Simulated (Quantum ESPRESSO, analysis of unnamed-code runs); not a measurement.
Entries from a set of simulations; values are calculated unless marked as measured.

### AlN (P6_3mc):B_Al (0), modes by finite differences (Quantum ESPRESSO)

The cell holds 72 atoms: 35 Al, 36 N and 1 B. Its edges and angles: a = 9.397 Å, b = 9.397 Å, c = 10.048 Å, α = 90.0°, β = 90.0°, γ = 120.0°. It derives from AlN. Nearest the centre at fractional (0.444, 0.556, 0.500): B34 at 0.04 Å, N35 at 1.68 Å, N43 at 1.69 Å, N11 at 1.69 Å, N40 at 1.69 Å, Al37 at 3.02 Å, Al45 at 3.02 Å, Al13 at 3.03 Å.

```yaml
method: Quantum ESPRESSO plane-wave DFT, PBE, GBRV 1.5 PBE potentials; relaxation of all atoms of a defect supercell at fixed charge in a uniform background (and 2 further levels or steps)
program: Quantum ESPRESSO 7.5 and analysis of the unnamed code runs 0.2.0
settings_of_one_run: cutoff 612.256 eV, 152 bands, valence B: 3.0, N: 5.0, Al: 3.0 e, potential kinds B: us, N: us, Al: us
cost: 31 runs, 14 min in all on 4 MPI ranks of Arm Neoverse V1, shared host (the runs of this entry)
notes: The program’s warnings: negative rho. Limits: harmonic modes at zero temperature, one cell at the zone centre, and PBE’s own bond lengths, which move frequencies by a few per cent; hydrogen in a bridge or a short hydrogen bond is strongly anharmonic, and modes on the outer displaced atoms depend on the cut.
atoms_displaced: 5
highest_modes: 732, 729 (2 modes), 665, 615 (2 modes) cm⁻¹
highest_mode_lies_on: B34, share 0.56
```

The highest mode lies at 732 cm⁻¹, with a share of 0.56 on B34. In the relaxed cell the nearest neighbours of B34 are N40 at 1.66 Å, N11 at 1.70 Å and N43 at 1.70 Å.

[Logs are printed without paths, hosts, clocks, repeated set-up lines and the standing remarks that a program may print on its own settings, such as how far it seeks lower states.]

[Hosts, paths, dates, database ids (printed as entryN), source tags and the programs' standing remarks are cut or masked in the printed files.]
